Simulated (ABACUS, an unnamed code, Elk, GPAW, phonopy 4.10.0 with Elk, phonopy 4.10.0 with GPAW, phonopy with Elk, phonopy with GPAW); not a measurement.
# AgI (F-43m): modes at Γ in several programs

Wanted: relaxed cell and Γ modes of AgI (F-43m), from more than one program.

Program: GPAW 26.7.0. Level of theory: DFT LDA, scalar-relativistic, plane waves, GPAW PAW setups (first level). Results are calculated unless marked as measured.

This is a report of a sequence of runs, with most program output left out.

The database entry behind the starting cell differs from later determinations by our own check (about 0.3 % short), so it need not match the best structure at ambient conditions.

**1. Set-up**

Symmetry: F-43m, No. 216, cubic system. The conventional cell has a = 6.473 Å, b = 6.473 Å, c = 6.473 Å, α = 90.00°, β = 90.00°, γ = 90.00°. Nearest to Ag lie 4 I at 2.80 Å. Nearest to I lie 4 Ag at 2.80 Å. Farther neighbours and most contacts between anions are not listed.

**2. A first look**

A cheap run with smearing and empty bands tells whether the crystal has a gap, which sets the smearing width and the k meshes later on.

This step: DFT LDA, scalar-relativistic, plane waves, PAW; PAW set soft_1 (unnamed code).

Input file input.yaml:

```yaml
crystal:
  lattice:
    - [-3.2365, 0.0, 3.2365]
    - [0.0, 3.2365, 3.2365]
    - [-3.2365, 3.2365, 0.0]
  atoms:
    - { symbol: Ag, position: [0.0, 0.0, 0.0] }
    - { symbol: I, position: [0.25, 0.25, 0.25] }
kpoints:
  mp_grid: { grid: [6, 6, 6] }
hamiltonian:
  xc: lda
  pseudopotentials: { kind: paw, paw: { folder: soft_1 }, xc_functional: pbe }
scf:
  occupations: { method: gaussian, width: 0.1 }
output:
  forces: true
  stress: true
  eigenvalues: true
```

The run is started by

```
dft run input.yaml --threads 2 --pin off --max-ram 5120MiB --backend cpu --events-out ev --progress --plain --runs-dir out
```

Wall time 2.7 s (2 threads of Intel Xeon Platinum 8375C at 2.90GHz (Ice Lake), shared host); peak memory 0.51 GiB; 3.5 s of CPU time.

Numbers from this step:

```
pressure          : -2.057 GPa
gap on the k-mesh : 1.054 eV
volume per atom   : 33.90 Å³
```

A gap of 1.1 eV opens on this mesh, so the crystal is taken as an insulator; the start stands at -2.1 GPa.

**3. The level's own cell, ABACUS LDA**

A level has its own equilibrium cell, which is sought here; levels that aren't relaxed below take the first one's cell. Plane waves with PseudoDojo NC potentials: the basis doesn't move with the atoms and converges with the cutoff.

This step: DFT LDA, scalar-relativistic, plane waves, PseudoDojo norm-conserving pseudopotentials (ABACUS 3.10.1).

Input file relax.py:

```python
import os
import numpy as np
from ase.io import read, write
import re
import subprocess
from ase.calculators.calculator import Calculator, all_changes
from ase.data import atomic_masses, atomic_numbers
from ase.units import Bohr, GPa
from ase.constraints import FixSymmetry
from ase.optimize import BFGS
from ase.filters import FrechetCellFilter

INPUT = """INPUT_PARAMETERS
calculation scf
basis_type pw
dft_functional lda
ecutwfc 90.0
pseudo_dir ../pseudo
smearing_method gauss
smearing_sigma 0.002
scf_thr 1e-10
scf_nmax 200
mixing_type broyden
mixing_beta 0.5
symmetry 1
cal_force 1
cal_stress 1
"""
KPT = "K_POINTS\n0\nGamma\n6 6 6 0 0 0\n"


class Abacus(Calculator):
    implemented_properties = ['energy', 'free_energy', 'forces', 'stress']

    def calculate(self, atoms=None, properties=None, system_changes=all_changes):
        super().calculate(atoms, properties, system_changes)
        a, d = self.atoms, self.directory
        elements = list(dict.fromkeys(a.symbols))
        stru = 'ATOMIC_SPECIES\n' + ''.join(f'{e} {atomic_masses[atomic_numbers[e]]:.4f} {e}.upf\n' for e in elements)
        stru += f'\nLATTICE_CONSTANT\n{1 / Bohr:.10f}\n\nLATTICE_VECTORS\n' + ''.join('%.10f %.10f %.10f\n' % tuple(v) for v in a.cell)
        stru += '\nATOMIC_POSITIONS\nDirect\n'
        for e in elements:
            x = a.get_scaled_positions(wrap=False)[a.symbols == e]
            stru += f'\n{e}\n0.0\n{len(x)}\n' + ''.join('%.10f %.10f %.10f 1 1 1\n' % tuple(v) for v in x)
        os.makedirs(d, exist_ok=True)
        for name, text in (('INPUT', INPUT), ('KPT', KPT), ('STRU', stru)):
            open(f'{d}/{name}', 'w').write(text)
        subprocess.run('abacus > abacus.out', shell=True, cwd=d, check=True)
        log = open(f'{d}/OUT.ABACUS/running_scf.log').read()
        if 'convergence has not been achieved' in log:
            raise RuntimeError('SCF not converged')
        rows = lambda head, n, k: np.array([l.split()[-3:] for l in log.split(head)[-1].split('\n') if len(l.split()) == k and re.search(r'\d\.\d', l)][:n], float)
        self.results['energy'] = self.results['free_energy'] = float(re.findall(r'!FINAL_ETOT_IS\s+(\S+)', log)[-1])
        self.results['forces'] = rows('TOTAL-FORCE (eV/Angstrom)', len(a), 4)
        if 'TOTAL-STRESS' in log:
            self.results['stress'] = -rows('TOTAL-STRESS (KBAR)', 3, 3).flat[[0, 4, 8, 5, 2, 1]] * 0.1 * GPa


def calculator(label):
    return Abacus(directory=label)

atoms = read('POSCAR')
atoms.set_constraint(FixSymmetry(atoms, symprec=1e-3))
atoms.calc = calculator('relax')
opt = BFGS(FrechetCellFilter(atoms), trajectory='relax.traj')
if not opt.run(fmax=0.002, steps=80):
    raise RuntimeError('relaxation not converged')
print('cell', atoms.cell.cellpar().round(4), 'volume per atom', round(atoms.get_volume() / len(atoms), 4))
```

Input file POSCAR:

```
Ag I 
 1.0000000000000000
    -3.2364999999999999    0.0000000000000000    3.2364999999999999
     0.0000000000000000    3.2364999999999999    3.2364999999999999
    -3.2364999999999999    3.2364999999999999    0.0000000000000000
 Ag  I  
   1   1
Direct
 -0.0000000000000000  0.0000000000000000 -0.0000000000000000
  0.2500000000000000  0.2500000000000000  0.2500000000000000
```

The run is started by

```
OMP_NUM_THREADS=2 python relax.py
```

The run was cut off at its time limit.

The time allotted to this level ran out, so this level gives no phonons.

**4. The level's own cell, GPAW LDA**

A level has its own equilibrium cell, which is sought here; levels that aren't relaxed below take the first one's cell. Plane waves don't move with the atoms and converge with the cutoff; the PAW setups add fixed atomic parts.

This step: DFT LDA, scalar-relativistic, plane waves, GPAW PAW setups (GPAW 26.7.0).

Input file relax.py:

```python
import os
import numpy as np
from ase.io import read, write
from gpaw import GPAW, PW, FermiDirac
from ase.constraints import FixSymmetry
from ase.optimize import BFGS
from ase.filters import FrechetCellFilter

def calculator(label):
    return GPAW(mode=PW(650), xc='LDA', kpts={'size': (6, 6, 6), 'gamma': True}, occupations=FermiDirac(0.01),
                convergence={'forces': 1e-4, 'density': 1e-7}, maxiter=200, txt=label + '.txt')

atoms = read('POSCAR')
atoms.set_constraint(FixSymmetry(atoms, symprec=1e-3))
atoms.calc = calculator('relax')
opt = BFGS(FrechetCellFilter(atoms), trajectory='relax.traj')
if not opt.run(fmax=0.002, steps=80):
    raise RuntimeError('relaxation not converged')
print('cell', atoms.cell.cellpar().round(4), 'volume per atom', round(atoms.get_volume() / len(atoms), 4))
```

POSCAR is that of step 3.

The run is started by

```
mpirun -n 2 gpaw python relax.py
```

Relaxation path:

```
step  energy less that of the first step (eV)  volume (Å³)
   1                                   0.0000        67.80
   2                                  -0.0054        67.27
   3                                  -0.0181        64.37
   4                                  -0.0182        64.61
   5                                  -0.0182        64.60
```

```
conventional cell, symmetrised  before  after  change
                         a (Å)   6.473  6.369  -1.6 %
                         b (Å)   6.473  6.369  -1.6 %
                         c (Å)   6.473  6.369  -1.6 %
              volume (Å³/atom)   33.90  32.30  -4.7 %
```

Final coordinates:

```
Ag I
1.0
    -3.18467    0.00000    3.18467
     0.00000    3.18467    3.18467
    -3.18467    3.18467    0.00000
Ag I
1 1
Direct
  0.00000 0.00000 0.00000
  0.25000 0.25000 0.25000
```

Numbers from this step:

```yaml
volume_per_atom: 32.30 Å³
```

The cutoff is raised for this step, since the stress converges more slowly than the forces and a low one would shrink the cell.

**5. Displaced cells, GPAW LDA (own cell)**

At the zone centre all cells move alike, so single atoms of the unit cell are moved, by 0.03 Å along the few directions that symmetry leaves unlike.

Input file forces.py:

```python
import os
import numpy as np
from ase.io import read, write
from gpaw import GPAW, PW, FermiDirac
from glob import glob
from ase.parallel import parprint, world

def calculator(label):
    return GPAW(mode=PW(600), xc='LDA', kpts={'size': (6, 6, 6), 'gamma': True}, occupations=FermiDirac(0.01),
                convergence={'forces': 1e-4, 'density': 1e-7}, maxiter=200, txt=label + '.txt')

forces = []
for name in sorted(glob('POSCAR-*')):
    atoms = read(name, format='vasp')
    atoms.calc = calculator(name.replace('POSCAR', 'disp'))
    forces.append(atoms.get_forces())
    parprint(name, 'energy', round(atoms.get_potential_energy(), 6), 'eV  largest force', round(float(abs(forces[-1]).max()), 5), 'eV/A', flush=True)
if world.rank == 0:
    np.save('forces.npy', np.array(forces))
```

Input file POSCAR:

```
Ag I 
 1.0000000000000000
    -3.1846745000000007    0.0000000000000000    3.1846744999999994
     0.0000000000000000    3.1846744999999999    3.1846744999999999
    -3.1846745000000007    3.1846744999999985    0.0000000000000000
 Ag  I  
   1   1
Direct
 -0.0000000000000000  0.0000000000000000 -0.0000000000000000
  0.2500000000000001  0.2500000000000001  0.2499999999999999
```

Input file displace.py:

```python
import phonopy
from phonopy.interface.calculator import read_crystal_structure, write_supercells_with_displacements

cell, info = read_crystal_structure('POSCAR', interface_mode='vasp')
ph = phonopy.Phonopy(cell, supercell_matrix=[1, 1, 1], primitive_matrix='P')
ph.generate_displacements(distance=0.03)
write_supercells_with_displacements('vasp', ph.supercell, ph.supercells_with_displacements)
ph.save('phonopy_disp.yaml')
print(len(ph.supercells_with_displacements), 'displaced supercells of', len(ph.supercell), 'atoms')
```

The run is started by

```
python displace.py
mpirun -n 2 gpaw python forces.py
```

Worked out from the results:

| Item | Value |
| --- | --- |
| net force left over, by displaced cell | 0, 0 eV/Å |

The largest force component is 0.063 eV/Å.

**6. Force constants by phonopy, GPAW LDA (own cell)**

Forces over shifts give the constants, symmetry fills in the rest, and the drift of the forces is removed so that the acoustic modes vanish at Γ.

Input file phonons.py:

```python
import numpy as np
import phonopy

ph = phonopy.load('phonopy_disp.yaml', produce_fc=False, is_nac=False)
f = np.load('forces.npy')
ph.forces = f - f.mean(axis=1, keepdims=True)
ph.produce_force_constants()
ph.symmetrize_force_constants()
ph.run_qpoints([[0, 0, 0]])
print('THz', np.round(ph.qpoints.frequencies[0], 3))
ph.set_irreps([0, 0, 0], degeneracy_tolerance=0.05)
ph.show_irreps()
```

The run is started by

```
python phonons.py
```

Worked out from the results:

```
highest optical zone-centre mode (no LO-TO term) : 118.0 cm⁻¹
lowest optical zone-centre mode                  : 118.0 cm⁻¹
```

No LO-TO term; unit eigenvectors of the mass-weighted matrix. Modes at Γ, with each element's share of the kinetic energy:

```
mode  frequency (cm⁻¹)  symmetry  Ag %  I %
   1               0.0        T2    46   54
   2               0.0        T2    46   54
   3               0.0        T2    46   54
   4             118.0        T2    54   46
   5             118.0        T2    54   46
   6             118.0        T2    54   46
```

Displacements in mode 5 (118.0 cm⁻¹), the largest set to 1:
```
Ag1  0.03 -0.20  1.00
I2  -0.03  0.17 -0.85
```

The lowest optical mode at Γ lies at 118 cm⁻¹.

**7. Displaced cells, Elk LDA**

An all-electron basis needs no pseudopotential; its forces carry a basis error. Each shift is made both ways, which removes forces left at rest.

This step: DFT LDA, all-electron LAPW, scalar-relativistic valence (Elk 11.2.3 (patched)).

Input file forces.py:

```python
import os
import numpy as np
from ase.io import read, write
from ase.calculators.elk import ELK, ElkProfile
from glob import glob

def calculator(label):
    return ELK(profile=ElkProfile(command='elk', sppath=os.path.abspath('species') + '/'), directory=label, tasks=[0], xctype=3, ngridk=np.array((6, 6, 6)),
               rgkmax=7.5, gmaxvr=14.0, lmaxo=8, lmaxapw=10, stype=3, swidth=0.00037, epspot=1e-8, epsengy=1e-6, maxscl=200, mixtype=3, nempty=6)

forces = []
for name in sorted(glob('POSCAR-*')):
    atoms = read(name, format='vasp')
    atoms.calc = calculator(name.replace('POSCAR', 'disp'))
    forces.append(atoms.get_forces())
    print(name, 'energy', round(atoms.get_potential_energy(), 6), 'eV  largest force', round(float(abs(forces[-1]).max()), 5), 'eV/A', flush=True)
np.save('forces.npy', np.array(forces))
```

POSCAR is that of step 5.

displace.py: that of step 5 with these lines changed.

```diff
@@ -5,3 +5,3 @@
 ph = phonopy.Phonopy(cell, supercell_matrix=[1, 1, 1], primitive_matrix='P')
-ph.generate_displacements(distance=0.03)
+ph.generate_displacements(distance=0.03, is_plusminus=True)
 write_supercells_with_displacements('vasp', ph.supercell, ph.supercells_with_displacements)
```

The run is started by

```
python displace.py
OMP_NUM_THREADS=2 python forces.py
```

Worked out from the results:

```
net force left over, by displaced cell : 0, 0, 0, 0 eV/Å
```

The largest force component is 0.067 eV/Å.

**8. From forces to phonons, Elk LDA**

phonons.py is that of step 6.

The run is started by

```
python phonons.py
```

Worked out from the results:

```
highest optical zone-centre mode (no LO-TO term) : 120.2 cm⁻¹
lowest optical zone-centre mode                  : 120.2 cm⁻¹
```

No LO-TO term; unit eigenvectors of the mass-weighted matrix. The modes at Γ (shares of kinetic energy by element, %):

```
mode  frequency (cm⁻¹)  symmetry  Ag %  I %
   1               0.0        T2    46   54
   2               0.0        T2    46   54
   3               0.0        T2    46   54
   4             120.2        T2    54   46
   5             120.2        T2    54   46
   6             120.2        T2    54   46
```

The highest optical mode goes from 118.0 cm⁻¹ in the first level to 120.2 cm⁻¹ in the same cell.

**9. Side by side: GPAW LDA 600 (own cell) and Elk LDA**

Modes are matched by rank at each shared wavevector, so modes of unlike symmetry can be paired where their order differs.

Worked out from the results:

```yaml
root_mean_square_difference: 2.2 cm⁻¹
largest_difference: 2.2 cm⁻¹
```

Mode numbers are those of the first run; the acoustic modes at Γ are left out. Frequencies side by side, by row:

```
q (reciprocal lattice)  mode  GPAW LDA 600 (own cell) (cm⁻¹)  Elk LDA (cm⁻¹)
                 0 0 0     4                             118           120.2
                 0 0 0     5                             118           120.2
                 0 0 0     6                             118           120.2
```

The largest difference on the solved modes is 2.2 cm⁻¹, 1.9 % of the first level's highest frequency.

**10. The ladder**

Results are set side by side.

Optical modes at the zone centre, no LO-TO term. Levels:

```
                  level  volume (Å³/atom)  highest (cm⁻¹)  median (cm⁻¹)  lowest optical (cm⁻¹)  imaginary modes
GPAW LDA 600 (own cell)              32.3             118            118                    118                0
                Elk LDA              32.3           120.2          120.2                  120.2                0
```

The highest mode spans 118.0 to 120.2 cm⁻¹ over the rows.

**11. Summary of results**

| Item | Value |
| --- | --- |
| space group after relaxation | F-43m |
| highest and lowest optical mode, GPAW LDA 600 (own cell) | 118 and 118 cm⁻¹ |
| highest and lowest optical mode, Elk LDA | 120 and 120 cm⁻¹ |
| highest optical zone-centre mode (no LO-TO term) (first level) | 118.0 cm⁻¹ |

**Reading.** With GPAW LDA the optical modes of AgI at the zone centre lie at 118 cm⁻¹, so it is stable at Γ. Without the LO-TO term the highest polar mode is the transverse one. In the first level's cell, Elk LDA misses GPAW LDA 600 by 1.9 % of its highest frequency (root mean square). Elk is the one all-electron program here; GPAW LDA 600 (own cell) comes nearest to it, within 1.9 %. Where modes are paired by rank, a crossing of modes can hide larger changes than these shares show. No phonons were obtained from ABACUS LDA. No row of the table has an imaginary mode at the zone centre; other wavevectors were not solved. No LO-TO term was added to the displaced-cell results, so polar modes near Γ lack their splitting. These are harmonic frequencies at zero temperature: anharmonic shifts and linewidths and thermal expansion are left out. Spin-orbit coupling is left out, which can matter for the heavy elements here. The unnamed code's run uses PAW files made for PBE under another functional.

[Host names and launcher messages were left out of these logs when they were recorded.]

[Logs are printed without paths, hosts, clocks, repeated set-up lines and the standing remarks that a program may print on its own settings, such as how far it seeks lower states.]

[Hosts, paths, dates, database ids (printed as entryN), source tags and the programs' standing remarks are cut or masked in the printed files.]
